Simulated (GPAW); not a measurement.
**Optical response of K2S**

Wanted: where K2S starts to absorb, how strongly, and its refractive index.

Program: GPAW 26.7.0. Level of theory: DFT, PBE, plane-wave PAW (GPAW data sets), scalar-relativistic, RPA, optical limit. Results are calculated unless marked as measured.

**1. The starting structure**

The structure is cubic, space group Fm-3m (No. 225). Conventional cell: a = 7.391 Å, b = 7.391 Å, c = 7.391 Å, α = 90.00°, β = 90.00°, γ = 90.00°. Nearest to K lie 4 S at 3.20 Å. S has 8 K at 3.20 Å nearest. Farther neighbours and most contacts between anions are not listed.

Structure file:

```cif
data_structure
_symmetry_space_group_name_H-M 'P 1'
_symmetry_Int_Tables_number 1
_cell_length_a 5.2262
_cell_length_b 5.2262
_cell_length_c 5.2262
_cell_angle_alpha 60.000
_cell_angle_beta 60.000
_cell_angle_gamma 60.000
_cell_volume 100.94
loop_
_atom_site_label
_atom_site_type_symbol
_atom_site_fract_x
_atom_site_fract_y
_atom_site_fract_z
_atom_site_occupancy
K1 K 0.75000 0.75000 0.75000 1
K2 K 0.25000 0.25000 0.25000 1
S3 S 0.00000 0.00000 0.00000 1
```

**2. Dielectric function, RPA**

Local fields let the induced charge screen the field inside the cell, which as a rule lowers ε, most along directions where the density is uneven.

The input, df.py:

```python
from gpaw.response.df import DielectricFunction

df = DielectricFunction('full.gpw', frequencies={'type': 'nonlinear', 'domega0': 0.03, 'omega2': 8},
                        ecut=50,
                        eta=0.15,
                        nbands=58,
                        txt='df.txt')
for direction in ['x']:
    df.get_dielectric_function(xc='RPA', direction=direction, filename=f'df_{direction}.csv')
```

Run with:

```
$ OMP_NUM_THREADS=1 python df.py
```

Numbers of over 12 decimals in the logs are rounded to 6 here.

Output:

```text
Using integrator: PointIntegrator
NonLinearFrequencyDescriptor(from 0.000 to 59.487 eV, 487 points)
Nonperiodic BCs:  [False False False]
Using integrator: PointIntegrator
NonLinearFrequencyDescriptor(from 0.000 to 59.487 eV, 487 points)
Nonperiodic BCs:  [False False False]

Calculating chi0 body with:
    Ground state adapter containing:
    Number of spins: 1
    Number of kpoints: 343
    Number of irreducible kpoints: 20
    Number of completely occupied states: 12
    Number of partially occupied states: 12

    Linear response parametrization:
    q_c: [0.0, 0.0, 0.0]
    Number of frequency points: 487
    Planewave cutoff: 50.0
    Number of bands: 58
    Number of planewaves: 65
    Broadening (eta): 0.15

Integrating chi0 body.

Symmetries of q_c:
    Direct symmetries (Uq -> q): 48
    Indirect symmetries (TUq -> q): 0
In total 48 allowed symmetries.

20 groups of equivalent kpoints. 94.169096% reduction.

Integral kind: spectral function

Calculating chi0 optical extensions with:
    Ground state adapter containing:
    Number of spins: 1
    Number of kpoints: 343
    Number of irreducible kpoints: 20
    Number of completely occupied states: 12
    Number of partially occupied states: 12

    Linear response parametrization:
    Number of frequency points: 487
    Planewave cutoff: 50.0
    Number of bands: 58
    Number of planewaves: 65
    Broadening (eta): 0.15
Integrating chi0 head and wings.

Symmetries of q_c:
    Direct symmetries (Uq -> q): 48
    Indirect symmetries (TUq -> q): 0
In total 48 allowed symmetries.

20 groups of equivalent kpoints. 94.169096% reduction.

Integral kind: spectral function wings
```

Elapsed: 16 s, on 1 thread of Arm Neoverse V1, shared host; peak memory 0.31 GiB.

Numbers from this step:

```
electronic dielectric constant ε∞, mean over x, y and z (by symmetry where fewer were run) : 2.827
main peak of Im epsilon, first axis                                                        : 5.602 eV
centre of weight of the strongest loss peak in the window                                  : 10.15 eV
```

Some rows of df_x.csv (energy; Re and Im without local fields; Re and Im with them):

```text
0.000000, 3.501217, 0.000000, 2.827035, 0.000000
0.429336, 3.517230, 0.011375, 2.838009, 0.007799
0.878195, 3.570660, 0.025041, 2.874676, 0.017208
1.347938, 3.676634, 0.044484, 2.947663, 0.030739
1.840057, 3.871169, 0.079957, 3.082850, 0.056057
2.356191, 4.269190, 0.201232, 3.366079, 0.148834
2.898142, 4.924039, 0.922141, 3.812095, 0.700404
3.467895, 5.111131, 1.594541, 3.755842, 1.082859
4.067647, 4.397342, 3.159019, 3.322125, 1.825218
4.699832, 2.335966, 1.389386, 1.800760, 1.070797
5.367152, 5.042006, 4.087122, 3.613093, 2.096463
6.072622, 0.857340, 4.052015, 1.926869, 2.391513
6.819608, 0.659726, 1.708454, 0.930545, 1.686916
7.611886, 1.435359, 2.249004, 1.564775, 1.463828
8.453705, 0.463423, 3.550609, 1.934069, 2.010813
9.349861, -0.173262, 0.922969, -0.105301, 1.665276
10.305790, 0.558489, 0.471713, 0.299989, 0.561267
11.327680, 1.360965, 0.853509, 1.115131, 0.472177
12.422601, 0.795641, 1.021599, 0.974781, 0.635007
13.598673, 0.632180, 0.587893, 1.088123, 0.572557
```

Values under the direct gap are tails of Lorentzian lines. Table of Im ε, E ∥ x by photon energy; read off at these points:

photon energy (eV), Im ε, E ∥ x and a bar:
```
    0.000       0.00 
    0.250       0.00 
    0.500       0.01 
    0.750       0.01 
    1.000       0.02 
    1.250       0.03 
    1.500       0.04 
    1.750       0.05 #
    2.000       0.07 #
    2.250       0.11 #
    2.500       0.25 ###
    2.750       0.40 ####
    3.000       0.99 ###########
    3.058       1.05 ###########
    3.250       0.81 #########
    3.500       1.16 ############
    3.750       1.81 ###################
    4.000       1.68 ##################
    4.250       2.37 #########################
    4.290       2.41 ##########################
    4.500       2.02 ######################
    4.750       0.91 ##########
    5.000       0.72 ########
    5.250       1.41 ###############
    5.500       2.62 ############################
    5.615       2.80 ##############################
    5.750       2.57 ############################
    6.000       2.38 #########################
    6.250       2.42 ##########################
    6.500       2.29 #########################
    6.750       1.90 ####################
    7.000       1.34 ##############
    7.250       1.34 ##############
    7.500       1.42 ###############
    7.750       1.45 ################
    8.000       1.55 #################
    8.250       1.66 ##################
    8.500       2.21 ########################
    8.641       2.59 ############################
    8.750       2.47 ##########################
    9.000       2.54 ###########################
    9.250       1.94 #####################
    9.500       1.38 ###############
    9.750       1.09 ############
   10.000       0.72 ########
   10.250       0.61 #######
   10.500       0.38 ####
   10.750       0.29 ###
   11.000       0.30 ###
   11.250       0.44 #####
   11.500       0.56 ######
   11.750       0.72 ########
   11.944       0.79 ########
   12.000       0.75 ########
   12.250       0.64 #######
   12.500       0.63 #######
   12.750       0.59 ######
   13.000       0.55 ######
   13.250       0.58 ######
   13.500       0.56 ######
   13.750       0.58 ######
```

Table of Re ε, E ∥ x by photon energy:

| photon energy (eV) | Re ε, E ∥ x |
| --- | --- |
| 0.0 | 2.83 |
| 0.5 | 2.84 |
| 1.0 | 2.89 |
| 1.5 | 2.98 |
| 2.0 | 3.15 |
| 2.5 | 3.48 |
| 3.0 | 3.67 |
| 3.5 | 3.75 |
| 4.0 | 3.24 |
| 4.5 | 1.93 |
| 5.0 | 2.81 |
| 5.5 | 3.15 |
| 6.0 | 2.00 |
| 6.5 | 1.28 |
| 7.0 | 1.14 |
| 7.5 | 1.58 |
| 8.0 | 1.69 |
| 8.5 | 1.90 |
| 9.0 | 0.538 |
| 9.5 | -0.00864 |
| 10.0 | 0.149 |
| 10.5 | 0.456 |
| 11.0 | 0.955 |
| 11.5 | 1.16 |
| 12.0 | 0.947 |
| 12.5 | 0.981 |
| 13.0 | 1.04 |
| 13.5 | 1.08 |

The loss function −Im 1/ε at q → 0, E ∥ x has structure finer than the step of the table below, so its rows give means over 0.5 eV, whole bins alone (the curve runs from 0 to 14.0 eV). Peaks (eV: height): 4.61: 0.301, 6.87: 0.460, 10.38: 1.40, 12.02: 0.525.

Values under the direct gap are tails of Lorentzian lines. Table of loss function −Im 1/ε at q → 0, E ∥ x by energy loss; means over each step:

| energy loss (eV) | loss function −Im 1/ε at q → 0, E ∥ x |
| --- | --- |
| 0.5 | 0.00114 |
| 1.0 | 0.00244 |
| 1.5 | 0.00418 |
| 2.0 | 0.00736 |
| 2.5 | 0.0203 |
| 3.0 | 0.0603 |
| 3.5 | 0.0778 |
| 4.0 | 0.134 |
| 4.5 | 0.242 |
| 5.0 | 0.103 |
| 5.5 | 0.158 |
| 6.0 | 0.249 |
| 6.5 | 0.335 |
| 7.0 | 0.412 |
| 7.5 | 0.322 |
| 8.0 | 0.299 |
| 8.5 | 0.284 |
| 9.0 | 0.397 |
| 9.5 | 0.708 |
| 10.0 | 1.23 |
| 10.5 | 1.04 |
| 11.0 | 0.342 |
| 11.5 | 0.345 |
| 12.0 | 0.477 |
| 12.5 | 0.472 |
| 13.0 | 0.417 |
| 13.5 | 0.386 |

Reflectivity at normal incidence, E ∥ x against photon energy; read off at these points:

| photon energy (eV) | reflectivity at normal incidence, E ∥ x (%) |
| --- | --- |
| 0.00 | 6.46 |
| 0.50 | 6.52 |
| 1.00 | 6.72 |
| 1.50 | 7.10 |
| 2.00 | 7.80 |
| 2.50 | 9.18 |
| 3.00 | 10.8 |
| 3.50 | 11.4 |
| 4.00 | 11.2 |
| 4.24 | 13.1 |
| 4.50 | 10.5 |
| 5.00 | 7.15 |
| 5.50 | 14.5 |
| 5.56 | 14.8 |
| 6.00 | 12.5 |
| 6.50 | 12.9 |
| 7.00 | 6.82 |
| 7.50 | 6.91 |
| 8.00 | 7.71 |
| 8.50 | 11.6 |
| 9.00 | 18.0 |
| 9.28 | 20.5 |
| 9.50 | 17.9 |
| 10.00 | 13.2 |
| 10.50 | 4.79 |
| 11.00 | 0.579 |
| 11.50 | 1.66 |
| 12.00 | 3.11 |
| 12.50 | 2.21 |
| 13.00 | 1.67 |
| 13.50 | 1.67 |

The Im ε, E ∥ x has structure finer than the step of the table below, so its rows give means over 0.5 eV, whole bins alone (the curve runs from 0 to 14.0 eV). Peaks (eV: height): without local fields 4.24: 3.92, 5.61: 5.20, 8.45: 3.55, 11.71: 1.27; with local fields 4.29: 2.41, 5.61: 2.80, 8.64: 2.59, 11.94: 0.791.

Values under the direct gap are tails of Lorentzian lines. Im ε, E ∥ x against photon energy; means over each step:

| photon energy (eV) | without local fields | with local fields |
| --- | --- | --- |
| 0.5 | 0.0135 | 0.00923 |
| 1.0 | 0.0297 | 0.0204 |
| 1.5 | 0.0538 | 0.0374 |
| 2.0 | 0.104 | 0.0740 |
| 2.5 | 0.327 | 0.249 |
| 3.0 | 1.06 | 0.811 |
| 3.5 | 1.77 | 1.18 |
| 4.0 | 3.12 | 1.89 |
| 4.5 | 2.58 | 1.86 |
| 5.0 | 1.45 | 0.858 |
| 5.5 | 4.55 | 2.40 |
| 6.0 | 4.18 | 2.41 |
| 6.5 | 2.69 | 2.25 |
| 7.0 | 1.68 | 1.45 |
| 7.5 | 2.10 | 1.41 |
| 8.0 | 2.51 | 1.54 |
| 8.5 | 3.10 | 2.17 |
| 9.0 | 1.59 | 2.39 |
| 9.5 | 0.842 | 1.44 |
| 10.0 | 0.546 | 0.772 |
| 10.5 | 0.405 | 0.412 |
| 11.0 | 0.544 | 0.322 |
| 11.5 | 1.07 | 0.570 |
| 12.0 | 1.06 | 0.720 |
| 12.5 | 0.967 | 0.631 |
| 13.0 | 0.872 | 0.561 |
| 13.5 | 0.628 | 0.567 |

Optical constants at common wavelengths, from n + ik = √ε:

| wavelength (nm) | n | k | R (%) | 1/α |
| --- | --- | --- | --- | --- |
| 1550 | 1.69 | 0.005 | 6.6 | 27 µm |
| 1064 | 1.71 | 0.007 | 6.8 | 12 µm |
| 532 | 1.83 | 0.038 | 8.6 | 1.1 µm |
| 450 | 1.91 | 0.105 | 9.9 | 341 nm |
| 365 | 1.93 | 0.234 | 10.7 | 124 nm |
| 308 | 1.87 | 0.458 | 11.4 | 53 nm |
| 193 | 1.45 | 0.818 | 13.1 | 19 nm |

Below the direct gap, k and the depth come from the tails of the Lorentzian lines, not from transitions.

Rows near the edge hang on the gap, which this functional as a rule makes too small, and phonon-assisted absorption is left out.

**3. Results**

```
electronic dielectric constant ε∞, mean over x, y and z (by symmetry where fewer were run) (RPA) : 2.83
main peak of Im epsilon, first axis                                                              : 5.60 eV
centre of weight of the strongest loss peak in the window, first axis                            : 10.2 eV
```

At this level (PBE, RPA) K2S has ε∞ = 2.83 and n = 1.69 at 1550 nm, and Im ε peaks at 5.6 eV. Local fields change the static value along x from 3.50 to 2.83 (-19 %). Distinct maxima of Im ε, read by a parabola through the highest points, lie at 4.29 eV (2.4), 5.60 eV (2.8), 8.64 eV (2.6) and 8.96 eV (2.6). Excitons and phonon-assisted transitions are missing; PBE gaps are as a rule too small, which pulls the onset down and ε∞ up. The sum runs over mesh points, so small or evenly spaced maxima can still be ripples of the mesh.

[Machine, clock and banner lines and Python warnings are left out of the logs.]

[Logs are printed without paths, hosts, clocks, repeated set-up lines and the standing remarks that a program may print on its own settings, such as how far it seeks lower states.]

[Hosts, paths, dates, database ids (printed as entryN), source tags and the programs' standing remarks are cut or masked in the printed files.]
